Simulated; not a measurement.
# How fast states decay through CSO

Aim: the decay constants that govern tunnelling through CSO.

Main program and level: unnamed code; PBE DFT, plane waves, PAW files, in the first sound run; inputs show where later runs differ.

## Step 1: The structure

Symmetry: R3m, No. 160, trigonal system. Conventional cell: a = 6.588 Å, b = 6.588 Å, c = 6.071 Å, α = 90.00°, β = 90.00°, γ = 120.00°. Nearest to C lie 1 O at 1.18 Å and 1 S at 1.56 Å. Nearest to S lie 1 C at 1.56 Å. Nearest to O lie 1 C at 1.18 Å. Farther neighbours and most contacts between anions are not listed.

Coordinates:

```cif
data_structure
_symmetry_space_group_name_H-M 'R3m:H'
_symmetry_Int_Tables_number 160
_cell_length_a 6.5880
_cell_length_b 6.5880
_cell_length_c 6.0706
_cell_angle_alpha 90.000
_cell_angle_beta 90.000
_cell_angle_gamma 120.000
_cell_volume 228.17
loop_
_atom_site_label
_atom_site_type_symbol
_atom_site_symmetry_multiplicity
_atom_site_Wyckoff_symbol
_atom_site_fract_x
_atom_site_fract_y
_atom_site_fract_z
_atom_site_occupancy
C1 C 3 a 0.00000 0.00000 0.79770 1
S1 S 3 a 0.00000 0.00000 0.54100 1
O1 O 3 a 0.00000 0.00000 0.99149 1
```

## Step 2: Band edges

The energy window and the wavevectors of the next steps follow from the band edges, so these are searched first, off the mesh as well.

File input.yaml:

```yaml
crystal:
  lattice:
    - [3.2939890256, 1.9017854506, 2.0235195782]
    - [-3.2939890256, 1.9017854506, 2.0235195782]
    - [0.0, -3.8035709013, 2.0235195782]
  atoms:
    - { symbol: C, position: [0.797703, 0.797703, 0.797703] }
    - { symbol: S, position: [0.541004, 0.541004, 0.541004] }
    - { symbol: O, position: [0.991493, 0.991493, 0.991493] }
kpoints:
  mp_grid: { grid: [6, 6, 6] }
  band_path: { path: [VBM, CBM], npoints: 30 }
scf:
  occupations: { method: fixed }
hamiltonian:
  xc: pbe
output:
  eigenvalues: true
```

Command:

```console
$ dft run input.yaml --threads 2 --pin off --max-ram 4096MiB --backend cpu --events-out ev --progress --plain --runs-dir out
```

Numbers of over 12 decimals in the logs are rounded to 6 here.

The log of the run:

```text
Engine: dft, aarch64-unknown-linux-gnu
Pseudopotentials: kind: paw
Pseudopotential: C, paw, valence charge 4, recommended cutoff 420 eV (normal), C.paw
Pseudopotential: S, paw, valence charge 6, recommended cutoff 420 eV (normal), S.paw
Pseudopotential: O, paw, valence charge 6, recommended cutoff 420 eV (normal), O.paw
Functional definition: PBE
  parameter kappa = 0.804
  parameter beta = 0.066725
  exchange = pbe_x(kappa = kappa, mu = beta*pi^2/3)
  correlation = pbe_c(beta = beta)
Crystal: 3 atoms, lattice volume = 76.058 Å³
Basis set: ecut = 420 eV, 1453 PW (Γ)
Bands: 12, of which v1, the nominal top of the filled ones, is band 8 counted from 1 (7 counted from 0)
Symmetry: 6 space group operations
Space group: R3m (ITA 160), of the structure as read, at distance tolerance 4.2e-5 Å
k-points: 32 of 216 (time reversal used)
Non-local potential: C, projectors of the file, l = 0: 2, l = 1: 2, l = 2: 1
Non-local potential: S, projectors of the file, l = 0: 2, l = 1: 2, l = 2: 2
Non-local potential: O, projectors of the file, l = 0: 2, l = 1: 2, l = 2: 1
PAW form: soft (Blöchl's): semilocal exchange-correlation on the pseudo side does not see the compensation charge
PAW one-centre angular grid: C, 110 points (default); XC on 64 Gauss nodes
PAW one-centre angular grid: S, 110 points (default); XC on 64 Gauss nodes
PAW one-centre angular grid: O, 110 points (default); XC on 64 Gauss nodes
Initial density: superposition of atomic densities (neutral atoms: chi_scale 0, normalization atom), corrected by the library's trained network
Initial wavefunctions: pseudopotential atomic-orbital guess
Functional: x = pbe(κ = 0.804, μ = 0.219515), c = pbe(β = 0.066725)
SCF iter   1: F=—  HF=-1719.573380 eV  |F-HF|=—  |Δ(HF+E_count)|=         —  Δρ=4.13e-3  dr2=2.39e-2  ethr=1.77e-3  ⟨swp⟩=5.0  Hψ=2240  notcnv=0  defer=63
preconditioner: auto → none  [insulator: Δε(μ)=4.965 eV  Ē_g=11.336 eV  n_scr=12 (ndim 8)  ℏωp=15.9 eV  f_vac=0.211  ε∞_Penn≈3.0]
SCF iter   2: F=—  HF=-1719.571363 eV  |F-HF|=—  |Δ(HF+E_count)|=   2.02e-3  Δρ=3.65e-3  dr2=1.84e-2  ethr=1.49e-4  ⟨swp⟩=2.6  Hψ=904  notcnv=0  defer=64
SCF iter   3: F=—  HF=-1719.567265 eV  |F-HF|=—  |Δ(HF+E_count)|=   4.10e-3  Δρ=8.87e-4  dr2=3.78e-4  ethr=1.15e-4  ⟨swp⟩=3.0  Hψ=657  notcnv=0  defer=64
SCF iter   4: F=—  HF=-1719.567934 eV  |F-HF|=—  |Δ(HF+E_count)|=   6.69e-4  Δρ=5.38e-4  dr2=2.28e-4  ethr=2.36e-6  ⟨swp⟩=2.0  Hψ=641  notcnv=0  defer=64
SCF iter   5: F=—  HF=-1719.568039 eV  |F-HF|=—  |Δ(HF+E_count)|=   1.05e-4  Δρ=1.40e-4  dr2=1.53e-5  ethr=1.42e-6  ⟨swp⟩=2.0  Hψ=644  notcnv=0  defer=64
SCF iter   6: F=—  HF=-1719.568041 eV  |F-HF|=—  |Δ(HF+E_count)|=   2.34e-6  Δρ=4.32e-5  dr2=8.72e-7  ethr=9.57e-8  ⟨swp⟩=2.2  Hψ=604  notcnv=0  defer=1
SCF iter   7: F=-1719.568042 eV  HF=-1719.568042 eV  |F-HF|=1.01e-8  |Δ(HF+E_count)|=   1.33e-6  Δρ=7.80e-6  dr2=6.43e-8  ethr=6.25e-10  ⟨swp⟩=4.4  Hψ=1794  notcnv=0
SCF 1 converged in 7 iterations: F = -1719.568042 eV  dr2 = 6.43e-8
  greatest PAW one-centre occupation: 0.884 electrons in one spin orbital (limit 2), on the O atom at site 2 (counted from 0), in its partial waves of l = 0
NSCF: frozen V_eff on 32 k-points
NSCF: frozen V_eff on 32 k-points
[...]
SCF converged after 7 iterations
Free energy (F): -1719.568042 eV
Harris-Foulkes:  -1719.568042 eV  (|F-HF|=1.01e-8)
Internal energy: -1719.568042 eV  (E = F + TS)
E sigma→0 (E₀):  -1719.568042 eV
Fermi energy:    -1.754708 eV
--- Per-component energies (eV) ---
  E_band       = -136.108371
  E_kinetic    = 364.934875
  E_local      = -1041.223862  (includes V_loc(G=0)·N_el)
  E_nonlocal   = 105.461712
  E_hartree    = 358.583623
  E_xc         = -214.697217
  E_vxc        = -235.090591  (∫ρ·V_xc dr)
  E_paw        = -857.622478  (= ΣΔE_a)
  E_vpaw       = -47.355633  (= ΣTr[D̂ρ^β])
  E_aug_tail   = 0.002438  (compensation charges beyond the density's cutoff)
  E_ewald      = -435.007134
  E_smearing   = -0.000000  (= −TS)
  E_closure    = 0.000000  (closes the sum)
  Σ components = -1719.568042   (vs F -1719.568042, Δ=0.00e0)
--- Band table (eV; the first three rows and the last of 32) ---
  k-point 0: bands = [... 4 lower, -5.8508, -5.8056, -1.8882, -1.8882, 3.2041, 3.2041, 3.9010, 6.8123]
  k-point 1: bands = [... 4 lower, -5.8546, -5.8481, -1.9653, -1.8554, 3.2328, 3.2973, 4.3586, 6.7957]
  k-point 2: bands = [... 4 lower, -5.9349, -5.8616, -2.1098, -1.7888, 3.2898, 3.5819, 5.3802, 6.7667]
  k-point 31: bands = [... 4 lower, -6.1791, -6.1791, -2.2325, -2.2325, 3.9362, 3.9362, 5.8371, 7.8642]
```

The job ended after 18 s (2 threads of Arm Neoverse N1, shared host; peak memory 0.31 GiB; 21 s of CPU time).

This step gave:

- free energy: -1719.5680 eV
- Fermi energy: -1.755 eV
- gap on the k-mesh: 4.923 eV
- gap on path: 4.901 eV, by band count; negative where bands overlap
- direct gap on path: 5.049 eV
- edge places on path: 0, 0.9124 1/A along the path

Electronic bands along the path, in eV, zero at the Fermi level (highest filled level under fixed occupations); v1 is the highest filled band, c1 the lowest empty one:

```
  point     v4     v3     v2     v1    c1    c2    c3
    VBM  -4.22  -4.11  -0.42   0.00  5.07  5.50  8.04
halfway  -4.14  -4.10  -0.25  -0.09  5.00  5.17  6.40
    CBM  -4.12  -4.03  -0.16  -0.15  4.90  5.02  6.15
```

The electronic bands as a text plot (rows in eV; labels by their first letter):

```
    7.7 |++++++++++++
    7.1 |            +++++++++
    6.5 |                     ++++++++++
    5.9 |                               +++++++++++++++++++++++++
    5.3 |++++++++++++++++++++++++++++++++++++++++++
    4.7 |                       +++++++++++++++++++++++++++++++++
    4.1 |
    3.5 |
    2.9 |
    2.3 |
    1.7 |
    1.1 |
    0.5 |
   -0.1 |********************************************************
   -0.7 |********
   -1.3 |
   -1.9 |
   -2.5 |
   -3.1 |
   -3.7 |
   -4.3 |********************************************************
   -4.9 |************
   -5.5 |
   -6.1 |********************************************************
         V                                                      C
```

The searched edges give 4.90 eV, under the 4.92 eV of the mesh, which misses an edge.

## Step 3: Decaying states in the gap, plane (110), k-mesh 7×7×7

This step: PBE DFT, plane waves, PAW files; complex bands by layer matching along the plane's normal.

The same crystal is laid in a cell whose first two vectors span the (110) plane (indices of the standard conventional cell, whose axes can be ordered otherwise than in the bulk input). At fixed energy and wavevector in the plane the solver finds all kz, real and complex. A few wavevectors are listed, (0, 0), (0.0938, -0.0417) and (-0.1354, 0.1875) in units of the plane's reciprocal vectors; the slowest state needn't be among them.

File input.yaml:

```yaml
crystal:
  lattice:
    - [4.3083387848, 0.0, 0.0]
    - [-1.4571483228, 5.3593279709, 0.0]
    - [-0.7285741614, 2.6796639855, 3.2939890256]
  atoms:
    - { symbol: C, position: [0.202297, 0.202297, 0.0] }
    - { symbol: S, position: [0.458996, 0.458996, 0.0] }
    - { symbol: O, position: [0.008507, 0.008507, 0.0] }
kpoints:
  mp_grid: { grid: [7, 7, 7] }
scf:
  occupations: { method: fixed }
hamiltonian:
  xc: pbe
output:
  eigenvalues: true
  transmission:
    leads: [[0, 0]]
    kpoints: [[0.0, 0.0], [0.0938, -0.0417], [-0.1354, 0.1875]]
    e_range: [-1.0, 5.9]
    de: 0.14
```

The log of the run:

```text
[...]
Crystal: 3 atoms, lattice volume = 76.058 Å³
Basis set: ecut = 420 eV, 1453 PW (Γ)
Bands: 12, of which v1, the nominal top of the filled ones, is band 8 counted from 1 (7 counted from 0)
Symmetry: 6 space group operations
[...]
k-points: 44 of 343 (time reversal used)
[...]
SCF iter   1: F=—  HF=-1719.573358 eV  |F-HF|=—  |Δ(HF+E_count)|=         —  Δρ=4.12e-3  dr2=2.38e-2  ethr=1.77e-3  ⟨swp⟩=5.0  Hψ=3087  notcnv=0  defer=87
[...]
SCF iter   7: F=-1719.568021 eV  HF=-1719.568021 eV  |F-HF|=1.90e-10  |Δ(HF+E_count)|=   1.44e-6  Δρ=7.65e-6  dr2=5.86e-8  ethr=6.25e-10  ⟨swp⟩=4.3  Hψ=2490  notcnv=0
SCF 1 converged in 7 iterations: F = -1719.568021 eV  dr2 = 5.86e-8
[...]
transmission: 5 of 15 steps passed
transmission: 10 of 15 steps passed
transmission: 15 of 15 steps passed
SCF converged after 7 iterations
Free energy (F): -1719.568021 eV
[...]
Internal energy: -1719.568021 eV  (E = F + TS)
E sigma→0 (E₀):  -1719.568021 eV
Fermi energy:    -1.761504 eV
[...]
--- Band table (eV; the first three rows and the last of 44) ---
  k-point 0: bands = [... 4 lower, -5.8508, -5.8056, -1.8882, -1.8882, 3.2041, 3.2041, 3.9011, 6.8123]
  k-point 1: bands = [... 4 lower, -5.8695, -5.7787, -1.9259, -1.8918, 3.1588, 3.2342, 4.4476, 6.7138]
  k-point 2: bands = [... 4 lower, -5.9186, -5.8161, -1.9591, -1.8927, 3.2437, 3.3308, 5.1825, 6.8000]
  k-point 43: bands = [... 4 lower, -6.1825, -6.0996, -2.1509, -2.1509, 3.7650, 3.7650, 5.5989, 7.9331]
--- Transmission ---
  basis      : 203 plane waves across, 5 finite elements along
  points     : 3, as listed
  energies   : 50 from -1.000000 to 5.860000 eV about the Fermi level, 0.140000 eV apart; the leads are filled to 2.460174 eV, and channels, transmission and decay are at 2.500000 eV
  crystal 0  : C1S1O1, at the sites [0, 0], period 3.2940 Å: whole cells are its period
    offset         : up to 0.0000 Å between an atom of the period and one for which it stands
    channels       : 0.000000e0 a spin
    conductance    : none, the energies end too early or step too widely for 300 K: set another output.transmission.e_range or a lower de, or, where they end at an eighth of basis.ecutwfc, a higher one
    slowest decay  : 0.6517 /Å at (0.0000, 0.0000)
```

Run time: 54 s. Hardware: 2 threads; peak memory 0.5 GiB.

Numbers from this step:

```yaml
fermi_energy: -1.762 eV
gap_on_the_k_mesh: 4.920 eV
level_to_which_the_leads_are_filled: 2.460 eV from the Fermi level
decay_constant_at_the_filling_level_zone_centre: 0.6517 Å⁻¹
decay_constant_at_the_filling_level_slowest_listed_point: 0.6517 Å⁻¹
```

K parallel (0, 0); values up to 1.5 1/Å, a degenerate pair printed once or twice; energies at which all values exceed this have no row. Im kz of the slowest decaying states against energy, zero at the highest filled level on the SCF mesh:

```
energy (eV)  decay 1 (Å⁻¹)  decay 2 (Å⁻¹)  decay 3 (Å⁻¹)  decay 4 (Å⁻¹)
      -1.00          0.671           1.04           1.07           1.44
      -0.72          0.606          0.933           1.09           1.42
      -0.44          0.490          0.793           1.12           1.40
      -0.16         0.0665          0.436           1.13           1.38
      -0.02          0.336          0.527          0.571           1.13
       0.12          0.443          0.588          0.654          0.691
       0.40          0.546          0.657          0.706          0.828
       0.68          0.607          0.701          0.713          0.892
       0.96          0.677          0.728          0.931           1.13
       1.24          0.684          0.746          0.956           1.13
       1.52          0.685          0.756          0.973           1.12
       1.80          0.681          0.760          0.985           1.11
       2.08          0.672          0.759          0.992           1.10
       2.36          0.659          0.754          0.996           1.09
       2.50          0.652          0.750          0.997           1.08
       2.78          0.633          0.739          0.998           1.07
       3.06          0.611          0.724          0.996           1.05
       3.34          0.583          0.705          0.993           1.03
       3.62          0.550          0.680          0.989           1.01
       3.90          0.509          0.649          0.976          0.986
       4.18          0.456          0.609          0.830          0.985
       4.46          0.385          0.552          0.709          0.990
       4.74          0.266          0.454          0.537          0.971
       5.02          0.124          0.133          0.951           1.10
       5.30         0.0744          0.161          0.480          0.930
       5.58         0.0887          0.395          0.555          0.911
       5.86          0.513          0.589          0.895           1.12
```

K parallel (0.0938, -0.0417); values up to 1.5 1/Å, a degenerate pair printed once or twice; energies at which all values exceed this have no row. Table of Im kz of the slowest decaying states by energy, zero at the highest filled level on the SCF mesh:

```
energy (eV)  decay 1 (Å⁻¹)  decay 2 (Å⁻¹)  decay 3 (Å⁻¹)  decay 4 (Å⁻¹)
      -1.00          0.715          0.932           1.12           1.48
      -0.72          0.641          0.851           1.14           1.46
      -0.30          0.377          0.643           1.15           1.42
      -0.02          0.332          0.532          0.595           1.15
       0.40          0.560          0.700          0.741           1.15
       0.68          0.631          0.700          0.795           1.15
       1.10          0.688          0.842           1.14           1.32
       1.38          0.692          0.860           1.13           1.29
       1.80          0.688          0.840          0.910           1.12
       2.08          0.680          0.826          0.932           1.11
       2.36          0.668          0.813          0.947           1.09
       2.78          0.642          0.789          0.960           1.07
       3.06          0.620          0.769          0.965           1.05
       3.48          0.578          0.733          0.969           1.02
       3.76          0.542          0.703          0.971          0.995
       4.18          0.468          0.643          0.945          0.977
       4.46          0.396          0.586          0.766          0.990
       4.88          0.123          0.412          0.468          0.964
       5.16          0.228          0.365          0.946           1.08
       5.58          0.163          0.390          0.554          0.922
       5.86          0.499          0.593          0.910           1.12
```

K parallel (-0.1354, 0.1875); values up to 1.5 1/Å, a degenerate pair printed once or twice; energies at which all values exceed this have no row. The Im kz of the slowest decaying states by energy, zero at the highest filled level on the SCF mesh:

```
energy (eV)  decay 1 (Å⁻¹)  decay 2 (Å⁻¹)  decay 3 (Å⁻¹)  decay 4 (Å⁻¹)
      -1.00          0.703          0.912           1.16              -
      -0.72          0.636          0.847           1.16              -
      -0.44          0.507          0.753           1.15              -
      -0.16          0.526           1.14           1.49              -
      -0.02          0.438          0.554           1.14           1.48
       0.12          0.555          0.606          0.701           1.14
       0.40          0.649          0.712          0.791           1.13
       0.68          0.694          0.773          0.836           1.12
       0.96          0.719          0.810          0.869           1.11
       1.24          0.733          0.829          0.897           1.10
       1.52          0.739          0.837          0.921           1.09
       1.80          0.740          0.838          0.943           1.07
       2.08          0.737          0.833          0.961           1.06
       2.36          0.729          0.824          0.978           1.04
       2.50          0.724          0.819          0.986           1.03
       2.78          0.712          0.804           1.00           1.01
       3.06          0.696          0.786          0.986           1.02
       3.34          0.677          0.763          0.956           1.06
       3.62          0.655          0.735          0.920           1.07
       3.90          0.631          0.702          0.873           1.06
       4.18          0.602          0.659          0.812           1.05
       4.46          0.538          0.586          0.600          0.923
       4.74          0.386          0.418          0.506          0.973
       5.02           1.01           1.02           1.37           1.40
       5.30          0.176          0.278          0.450           1.01
       5.58          0.264          0.386          0.534          0.999
       5.86          0.206          0.451          0.580          0.989
```

At the listed wavevectors the last open channel is at -0.16 eV and the next at +5.02 eV on the grid. At +2.50 eV, the grid energy nearest the filling level (the middle of the gap on the SCF mesh), the slowest state at the listed wavevectors decays with κ = 0.652 Å⁻¹, its amplitude falling by e over 1.5 Å. Through 1 nm of this crystal that state's transmission falls by exp(−2 × 0.652 Å⁻¹ × 10 Å) = 2.2e-6.

[end of part 1 of 4]

[Logs are printed without paths, hosts, clocks, repeated set-up lines and the standing remarks that a program may print on its own settings, such as how far it seeks lower states.]

[Hosts, paths, dates, database ids (printed as entryN), source tags and the programs' standing remarks are cut or masked in the printed files.]
